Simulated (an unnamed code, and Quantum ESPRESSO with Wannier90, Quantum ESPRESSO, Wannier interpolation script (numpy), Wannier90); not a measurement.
## PtAu in the unnamed code and in Quantum ESPRESSO with Wannier90

The same cell of PtAu goes through two programs. Which numbers are robust?

Method: PBE, plane waves, spinors with spin–orbit coupling; Wannier interpolation on the unnamed code's states, and Quantum ESPRESSO with Wannier90.

**1. Starting point**

Symmetry: P-6m2, No. 187, hexagonal system. The conventional cell has a = 2.799 Å, b = 2.799 Å, c = 4.837 Å, α = 90.00°, β = 90.00°, γ = 120.00°. Pt has 6 Pt at 2.80 Å and 6 Au at 2.91 Å nearest. Nearest to Au lie 6 Au at 2.80 Å and 6 Pt at 2.91 Å. Farther neighbours are not listed.

The cell is taken from the Materials Project. The cell comes from a database of computed structures and need not be a phase that has been made.

**2. SCF on spinors, the unnamed code**

Without spin–orbit coupling the spin Hall conductivity of a non-magnetic crystal vanishes, so the run uses two-component states. It also sets the energy scale for the windows of the Wannier step. A path through the zone is solved too, as a test for the model.

File input.yaml:

```yaml
crystal:
  lattice:
    - [2.7991356199, 0.0, 0.0]
    - [-1.39956781, 2.4241225555, 0.0]
    - [0.0, 0.0, 4.83734269]
  atoms:
    - { symbol: Pt, position: [0.66666667, 0.33333333, 0.0] }
    - { symbol: Au, position: [0.0, 0.0, 0.5] }
kpoints:
  mp_grid: { grid: [9, 9, 5] }
  band_path:
    path:
      - [0.0, 0.0, 0.0]
      - [0.5, 0.0, 0.0]
      - [0.3333333333, 0.3333333333, 0.0]
      - [0.0, 0.0, 0.0]
      - [0.0, 0.0, 0.5]
      - [0.5, 0.0, 0.5]
    npoints: 15
scf:
  occupations: { method: fermi_dirac, width: 0.05 }
  n_extra_bands: 17
  max_iter: 120
hamiltonian:
  xc: pbe
magnetization:
  noncollinear: true
  spin_orbit: true
output:
  write_bands: true
  eigenvalues: true
checkpoint:
  write: ck
```

The run is started by

```bash
$ dft run input.yaml --threads 2 --pin off --max-ram 6144MiB --backend cpu --events-out ev --progress --plain --runs-dir out
```

Numbers of over 12 decimals in the logs are rounded to 6 here.

Output:

```text
scf.n_extra_bands = 17 over 37 filled bands (N_el = 37.0): the run solves 54 bands
Engine: dft, aarch64-unknown-linux-gnu
Pseudopotentials: kind: paw_fr
Pseudopotential: Pt, paw_fr, valence charge 18, recommended cutoff 420 eV (normal), Pt.paw#standard-fr
Pseudopotential: Au, paw_fr, valence charge 19, recommended cutoff 420 eV (normal), Au.paw#standard-fr
Functional definition: PBE
[...]
k-point 0: bands = [... 33 lower, 18.8082, 20.1422, 20.1422, 20.1498, 20.1498, 20.9235, 20.9235, 24.9567, ... 13 higher]
  k-point 1: bands = [... 33 lower, 18.8887, 18.9110, 19.0144, 20.2643, 20.2643, 20.8587, 20.8916, 26.8723, ... 13 higher]
  k-point 2: bands = [... 33 lower, 19.1632, 19.1953, 19.2552, 20.2207, 20.2207, 20.7577, 20.7832, 30.3691, ... 13 higher]
  k-point 35: bands = [... 33 lower, 19.9761, 20.5405, 20.6833, 25.8640, 26.0079, 26.0304, 26.1632, 27.5055, ... 13 higher]
[key lines of the parts left out:]
SCF converged after 9 iterations
Magnetization: |M| = 0.0000 μB,  M = (+0.0000, +0.0000, +0.0000) μB
Free energy (F): -25744.381258 eV
Fermi energy:    21.130991 eV
```

It took 13 s on 2 threads of Arm Neoverse V2, shared host; peak memory 0.47 GiB; 26 s of CPU time.

Read from the output:

* Fermi energy: 21.13 eV

The run, held to time reversal, converged; its Fermi energy lies at 21.13 eV on this program's zero.

**3. The Wannier set**

Hall sums need up to millions of k-points, far too many to solve directly. Wannier functions carry the Hamiltonian from a coarse mesh to any point. States in the frozen window are kept exactly on the mesh, and the wide outer window gives the s and p orbitals states to project on.

Trial orbitals: Pt 6s, Pt 6p, Pt 5d, Au 6s, Au 6p and Au 5d (36 spinor functions). The windows are counted from the Fermi energy of the run before: outer to 38.5 eV above it, frozen to 3.0 eV.

input.yaml, the sections that differ from step 2:

```yaml
kpoints:
  mp_grid: { grid: [9, 9, 5] }
checkpoint:
  read: ck
output:
  wannier:
    kmesh: [6, 6, 3]
    projections:
      - { species: Pt, l: s, shell: 6 }
      - { species: Pt, l: p, shell: 6 }
      - { species: Pt, l: d, shell: 5 }
      - { species: Au, l: s, shell: 6 }
      - { species: Au, l: p, shell: 6 }
      - { species: Au, l: d, shell: 5 }
    seedname: w
    disentanglement: { window: [11.35, 59.65], frozen_window: [11.35, 24.13] }
# crystal, scf, hamiltonian, magnetization: as in step 2
```

Output:

```text
Pt: the file doesn't list 6p, so it is added from the neutral free atom; the dataset's partial waves leave at most 1.5e-2 of an orbital's norm unspanned inside its sphere
Au: the file doesn't list 6p, so it is added from the neutral free atom; the dataset's partial waves leave at most 1.8e-2 of an orbital's norm unspanned inside its sphere
[...]
Crystal: 2 atoms, lattice volume = 32.824 Å³
[...]
k-point 0: bands = [... 33 lower, 18.8082, 20.1422, 20.1422, 20.1498, 20.1498, 20.9235, 20.9235, 24.9566, ... 13 higher]
  k-point 1: bands = [... 33 lower, 18.8886, 18.9109, 19.0144, 20.2642, 20.2642, 20.8587, 20.8916, 26.8723, ... 13 higher]
  k-point 2: bands = [... 33 lower, 19.1631, 19.1952, 19.2551, 20.2206, 20.2206, 20.7577, 20.7832, 30.3691, ... 13 higher]
  k-point 35: bands = [... 33 lower, 19.9760, 20.5404, 20.6833, 25.8640, 26.0078, 26.0304, 26.1632, 27.5055, ... 13 higher]
[key lines of the parts left out:]
SCF converged after 3 iterations
Magnetization: |M| = 0.0000 μB,  M = (+0.0000, +0.0000, +0.0000) μB
Free energy (F): -25744.381258 eV
Fermi energy:    21.130954 eV
```

Elapsed: 32 s, on 2 threads; peak memory 0.9 GiB; 60 s of CPU time.

The run wrote the overlaps, projections and energies for the next step.

**4. Sums over the zone**

The spin Berry curvature peaks sharply where spin–orbit coupling splits states near the Fermi energy, so the sum is repeated on finer meshes, and a temperature smooths the occupation step.

A script picks the subspace from the projections, lowers the spread by a short descent, and takes spin and orbital operators from the orthonormalised projections. Pairs of states closer than 0.02 eV are damped in the spin and orbital sums (the key broadening serves the optics alone). Meshes are rounded to multiples of the Wannier mesh, and the results are averaged over the point group, which imposes its zeros and equalities. The tops of the windows are set anew from the energies on the Wannier mesh. The key l_leaves_out drops the listed p shells from the orbital operator. 

File berry.in:

```
seed = w
model = projections
fermi_energy = 21.13099
temperature = 300
threads = 2
electrons = 21
meshes = 30 30 15  60 60 30  84 84 42
reduce_mesh = true
outer_window = 11.35 58.71
frozen_window = 11.35 24.13
subspace_iterations = 15
spread_steps = 150
start = atomic
l_leaves_out = 2 5  # p shells of the metals
broadening = 0.1
plane = -0.0 -0.5 -0.5  0 1 0  0 0 1
plane_points = 61
node_window = 0.2
node_mesh = 14
bands_file = bands.tsv
path = 0 0 0  0.5 -0 0  0.33333333 0.33333333 0  0 0 0  0 0 0.5  0.5 -0 0.5
check_window = 1.5
```

The run is started by

```bash
$ python berry.py berry.in
```

Output:

```text
Wannier interpolation of Berry-phase quantities

 bands 86, functions 36, k-points 108 (6 6 3), neighbours 8
 states in the outer window: 62 to 69; frozen: 20 to 24
 subspace: Omega_I = 29.0770 A^2 after 15 iterations; least singular value of the projections 8.06e-02; spread descent 150 steps; share on the trial orbitals 0.9898
 total spread 37.8861 A^2
   n      centre (A)                     spread (A^2)
   1    1.5786    1.2938   -0.2050     1.0781
   2    1.2206    1.2214   -0.1527     1.0760
   3    1.4990    1.1663    0.5222     1.0942
   4    1.3704    1.1637    0.5270     1.0942
   5    0.8001    1.1443   -0.1285     1.1644
   6    1.9661    1.2066   -0.1609     1.1866
[...]
sums are averaged over 24 operations of the point group (12 with time reversal)
 Fermi level of the model for 21 electrons at 300 K: 21.1401 eV (+9 meV from the typed one)

 bands on the path within 1.5 eV of the Fermi level: miss against the run's own, r.m.s. 9.4 meV, largest 41 meV (780 levels)
 model ready after 33 s

 anomalous Hall conductivity at the Fermi level (S/cm)
   mesh            T = 0: yz          zx          xy    |  T: yz          zx          xy       seconds   points summed
   30   30   15          0.0         0.0         0.0  |         0.0         0.0         0.0      17.3     13500
   60   60   30          0.0         0.0         0.0  |         0.0         0.0         0.0      11.4      9072
   84   84   42          0.0         0.0         0.0  |         0.0         0.0         0.0      26.1     20736
 mesh 30 30 15: spin Hall z:xy x:yz y:zx     609.1    1743.2    1863.0; orbital    1189.3    -247.4     742.9; Nernst   0.000   0.000   0.000
 mesh 60 60 30: spin Hall z:xy x:yz y:zx     657.1    1773.8    1883.5; orbital    1231.7    -222.6     741.8; Nernst   0.000   0.000   0.000
 mesh 84 84 42: spin Hall z:xy x:yz y:zx     662.8    1730.5    1882.4; orbital    1243.1    -215.6     755.1; Nernst   0.000   0.000   0.000
 largest part removed by the averaging on the shifted mesh 30 30 15 (noise of model and mesh): ahc 37, shc 135, ohc 101

 at the Fermi level, T = 300 K: states below 21.000, density of states 1.031 /eV a cell
[...]
plasma energies xx yy zz (eV):    6.388    6.388    5.302
[...]
spin Hall conductivity ((hbar/e) S/cm); rows current, columns field
   x         0.0        0.0        0.0
             0.0        0.0     1730.5
             0.0    -1882.4        0.0
   y         0.0        0.0    -1730.5
             0.0        0.0        0.0
          1882.4        0.0        0.0
   z         0.0      662.8        0.0
          -662.8        0.0        0.0
             0.0        0.0        0.0
 orbital (atom-centred) Hall conductivity ((hbar/e) S/cm); rows current, columns field
   x         0.0        0.0        0.0
             0.0        0.0     -215.6
             0.0     -755.1        0.0
   y         0.0        0.0      215.6
             0.0        0.0        0.0
           755.1        0.0        0.0
   z         0.0     1243.1        0.0
         -1243.1        0.0        0.0
             0.0        0.0        0.0
[...]
curvature map on 61 x 61 points: largest |Omega| x y z (A^2)      113.8       96.3       79.3

 touching points of neighbouring bands within 0.2 eV: 6 found (2 s; the search isn't exhaustive)
    k (fractional)              lower band  E-EF (eV)  Chern number
  -0.3174   0.3828  -0.0087       21      -0.001 line or unresolved
  -0.4361   0.4371  -0.0492       19       0.129 line or unresolved
   0.3839  -0.0075  -0.4744       22       0.164       +1
   0.0044   0.3742  -0.4731       22       0.134       -1
   0.0062  -0.3822  -0.4741       22       0.155       -1
  -0.3801   0.0036  -0.4733       22       0.147       -1

 done after 96 s
```

Run time: 97 s. Hardware: 2 threads; peak memory 0.53 GiB.

The model follows the run's bands within 1.5 eV of the Fermi energy to 9.4 meV r.m.s. and 41 meV at worst, inside the 50 and 400 meV that were set as limits.

On the meshes from coarse to fine the spin Hall component z:xy at 300 K reads 609, 657 and 663 (hbar/e) S/cm. The last step changes it by under 1 %, so at the Fermi energy the sum has settled for this model.

T = 300 K, mesh [84, 84, 42]. Table of spin Hall conductivity by shift of the Fermi energy, zero at the neutral filling; values in (hbar/e) S/cm:

| shift of the Fermi energy (eV) | z:xy | x:yz | y:zx |
| --- | --- | --- | --- |
| -1.50 | 759 | -312 | 1482 |
| -1.40 | 923 | 152 | 2047 |
| -1.30 | 805 | 238 | 1764 |
| -1.20 | 873 | -9.4 | 1422 |
| -1.10 | 861 | 238 | 1192 |
| -1.00 | 835 | 970 | 1376 |
| -0.90 | 747 | 1458 | 1622 |
| -0.80 | 327 | 1828 | 1597 |
| -0.65 | 159 | 1812 | 1650 |
| -0.55 | 708 | 1536 | 1604 |
| -0.45 | 1030 | 1496 | 1619 |
| -0.35 | 999 | 1610 | 1843 |
| -0.25 | 837 | 1720 | 1880 |
| -0.15 | 748 | 1744 | 1891 |
| -0.05 | 670 | 1732 | 1894 |
| 0.00 | 663 | 1730 | 1882 |
| 0.05 | 643 | 1717 | 1872 |
| 0.15 | 716 | 1626 | 1802 |
| 0.25 | 803 | 1497 | 1652 |
| 0.35 | 867 | 1466 | 1525 |
| 0.45 | 874 | 1455 | 1537 |
| 0.55 | 804 | 1409 | 1564 |
| 0.65 | 671 | 1324 | 1461 |
| 0.80 | 512 | 1178 | 1219 |
| 0.90 | 357 | 1173 | 1156 |
| 1.00 | 294 | 1095 | 1088 |
| 1.10 | 232 | 1146 | 1057 |
| 1.20 | 217 | 1048 | 995 |
| 1.30 | 193 | 1143 | 950 |
| 1.40 | 201 | 1029 | 884 |
| 1.50 | 191 | 1111 | 846 |

**5. The state with spin–orbit coupling, Quantum ESPRESSO**

The second program starts from the same cell.

File scf.in:

```
&control
  calculation = 'scf', prefix = 'w', outdir = './tmp', pseudo_dir = './pseudo'
/
&system
  ibrav = 0, nat = 2, ntyp = 2
  ecutwfc = 71
  occupations = 'smearing', smearing = 'mp', degauss = 0.009996
  nbnd = 55
  noncolin = .true., lspinorb = .true.
/
&electrons
  conv_thr = 1e-09, mixing_beta = 0.4, mixing_mode = 'plain', electron_maxstep = 100
/
CELL_PARAMETERS angstrom
 2.79913562 0.00000000 0.00000000
 -1.39956781 2.42412256 0.00000000
 0.00000000 0.00000000 4.83734269
ATOMIC_SPECIES
 Pt 1.0 Pt.upf
 Au 1.0 Au.upf
ATOMIC_POSITIONS crystal
 Pt 0.66666667 0.33333333 0.00000000
 Au 0.00000000 0.00000000 0.50000000
K_POINTS automatic
 6 6 4 0 0 0
```

The run is started by

```bash
$ OMP_NUM_THREADS=1 mpirun -n 2 pw.x -nk 2 -in scf.in > scf.out
```

Output:

```text
[excerpt: banner, timings and solver notes left out]
Program PWSCF v.7.5 starts
     bravais-lattice index     =            0
     lattice parameter (alat)  =       5.2896  a.u.
     unit-cell volume          =     221.5042 (a.u.)^3
     number of atoms/cell      =            2
     number of atomic types    =            2
     number of electrons       =        37.00
     number of Kohn-Sham states=           55
[...]
Called by electrons:
     Called by c_bands:
     Called by *egterg:
     Called by h_psi:
     General routines
     Parallel routines
=------------------------------------------------------------------------------=
   JOB DONE.
=------------------------------------------------------------------------------=
=------------------------------------------------------------------------------=
   JOB DONE.
=------------------------------------------------------------------------------=
[key lines of the parts left out:]
!    total energy              =    -557.03415893 Ry
the Fermi energy is    21.0422 ev
convergence has been achieved in   9 iterations
```

Read from the output:

* Fermi energy: 21.04 eV

The run, held to time reversal, converged; its Fermi energy lies at 21.04 eV on this program's zero.

**6. Non-self-consistent run**

This interface needs every point of a uniform mesh, without symmetry, and many empty states for the outer window.

File nscf.in:

```
&control
  calculation = 'nscf', prefix = 'w', outdir = './tmp', pseudo_dir = './pseudo', verbosity = 'low'
/
&system
  ibrav = 0, nat = 2, ntyp = 2
  ecutwfc = 71
  occupations = 'smearing', smearing = 'mp', degauss = 0.009996
  nbnd = 90
  noncolin = .true., lspinorb = .true.
  nosym = .true., noinv = .true.
/
&electrons
  conv_thr = 1e-09, mixing_beta = 0.4, mixing_mode = 'plain', electron_maxstep = 100, diago_full_acc = .true.
/
CELL_PARAMETERS angstrom
 2.79913562 0.00000000 0.00000000
 -1.39956781 2.42412256 0.00000000
 0.00000000 0.00000000 4.83734269
ATOMIC_SPECIES
 Pt 1.0 Pt.upf
 Au 1.0 Au.upf
ATOMIC_POSITIONS crystal
 Pt 0.66666667 0.33333333 0.00000000
 Au 0.00000000 0.00000000 0.50000000
K_POINTS crystal
108
 0.0000000000 0.0000000000 0.0000000000 0.00925926
 0.0000000000 0.0000000000 0.3333333333 0.00925926
 0.0000000000 0.0000000000 0.6666666667 0.00925926
 ... (the rest of the uniform mesh)
```

The run is started by

```bash
$ OMP_NUM_THREADS=1 mpirun -n 2 pw.x -nk 2 -in nscf.in > nscf.out
```

Output:

```text
[excerpt: banner, timings and solver notes left out]
[banner, memory and clock lines left out]
     bravais-lattice index     =            0
     lattice parameter (alat)  =       5.2896  a.u.
     unit-cell volume          =     221.5042 (a.u.)^3
     number of atoms/cell      =            2
     number of atomic types    =            2
     number of electrons       =        37.00
     number of Kohn-Sham states=           90
     kinetic-energy cutoff     =      71.0000  Ry
     charge density cutoff     =     284.0000  Ry
[...]
Dense  grid:    17851 G-vectors     FFT dimensions: (  30,  30,  50)
     The potential is recalculated from file :
     ./tmp/w.save/charge-density
     Starting wfcs are   40 randomized atomic wfcs +   50 random wfcs
     Band Structure Calculation
     End of band structure calculation
     Number of k-points >= 100: set verbosity='high' to print the bands.
     the Fermi energy is    21.1824 ev
     (compare with:    21.0422 eV, computed in scf)
     XML data file, pseudopotentials, collected wavefunctions
```

**7. The interface to Wannier90**

Overlaps between neighbouring points give spreads and the position operator; the spin matrices serve the spin current.

File pw2wan.in:

```
&inputpp
  outdir = './tmp', prefix = 'w', seedname = 'w'
  write_mmn = .true., write_amn = .true., write_spn = .true., spn_formatted = .true.
/
```

The run is started by

```bash
$ OMP_NUM_THREADS=1 mpirun -n 2 pw2wannier90.x -in pw2wan.in > pw2wannier90.out
```

Output:

```text
[excerpt: banner, timings and solver notes left out]
[banner, memory and clock lines left out]
     Reading nscf_save data
     ./tmp/w.save/
     IMPORTANT: XC functional enforced from input :
     Exchange-correlation= PBE
                           (   1   4   3   4   0   0   0)
     Any further DFT definition will be discarded
     Please, verify this is what you really want
     Reading collected, re-writing distributed wavefunctions
      Spin CASE ( non-collinear )
  Wannier mode is: standalone
  -----------------
  *** Reading nnkp
  -----------------
[...]
0.500005    0.288672    0.000000  1  1  1    1.000000
[... cut ...]
  *** Compute  A projections
  Number of local k points =      108
  AMN calculated
  ---------------
  *** Compute  M
  ---------------
  Number of local k points =      108
  MMN calculated
  ------------------
  *** Compute  Spin
  ------------------
  Number of local k points =      108
  SPIN calculated
  *** Orbital terms are not computed
  *** SHC terms are not computed
  ----------------
  *** Write bands
  ----------------
  *** Plot info is not printed
  *** Parity info is not printed
  ------------
  *** Stop pp
  ------------
     Internal routines:
     Internal routines:
```

**8. Wannier90**

Wannier90 first disentangles the subspace, then fixes the gauge.

File w.win:

```
num_wann = 36
num_bands = 74
exclude_bands = 1-16
dis_win_max = 61.47
dis_froz_max = 24.04
dis_num_iter = 200
dis_conv_tol = 1e-7
dis_mix_ratio = 0.8
num_iter = 200
conv_tol = 1e-6
conv_window = 4
num_print_cycles = 50
guiding_centres = true
spinors = true
spn_formatted = true
write_u_matrices = true
begin projections
f=0.666667,0.333333,0.000000:s;p;d
f=0.000000,0.000000,0.500000:s;p;d
end projections
begin unit_cell_cart
ang
 2.79913562 0.00000000 0.00000000
 -1.39956781 2.42412256 0.00000000
 0.00000000 0.00000000 4.83734269
end unit_cell_cart
begin atoms_frac
Pt 0.66666667 0.33333333 0.00000000
Au 0.00000000 0.00000000 0.50000000
end atoms_frac
mp_grid = 6 6 3
begin kpoints
 0.0000000000 0.0000000000 0.0000000000
 0.0000000000 0.0000000000 0.3333333333
 0.0000000000 0.0000000000 0.6666666667
 ... (the rest of the uniform mesh)
end kpoints
```

The run is started by

```bash
$ OMP_NUM_THREADS=1 mpirun -n 2 wannier90.x w > wannier90.out
```

Output:

```text
[excerpt: banners, tables of k-points and intermediate centres left out]
                                    SYSTEM
                                    ------
                              Lattice Vectors (Ang)
                    a_1     2.799136   0.000000   0.000000
                    a_2    -1.399568   2.424123   0.000000
                    a_3     0.000000   0.000000   4.837343
                   Unit Cell Volume:      32.82354  (Ang^3)
                        Reciprocal-Space Vectors (Ang^-1)
                    b_1     2.244688   1.295971  -0.000000
[...]
 All done: wannier90 exiting
```

This step gave:

| Item | Value |
| --- | --- |
| gauge-invariant spread | 28.00 Å² |
| diagonal spread | 0.01172 Å² |
| off-diagonal spread | 7.752 Å² |
| total spread | 35.76 Å² |

Interpolated by postw90 (geninterp) along a path through the zone, the model misses the run's bands near the Fermi energy by 12 meV r.m.s. (73 meV at most).

(Part 1 of 2 ends here.)

[Logs and program files are shortened in this print: banners, set-up blocks, solver, clock and traceback lines can be left out without a mark of their own.]

[Logs are printed without paths, hosts, clocks, repeated set-up lines and the standing remarks that a program may print on its own settings, such as how far it seeks lower states.]

[Hosts, paths, dates, database ids (printed as entryN), source tags and the programs' standing remarks are cut or masked in the printed files.]

[Where a cell is said to come from a database of computed structures, the database is the Materials Project.]

[Lattice constants of own cells that a recipe calls measured were typed without a cited source.]
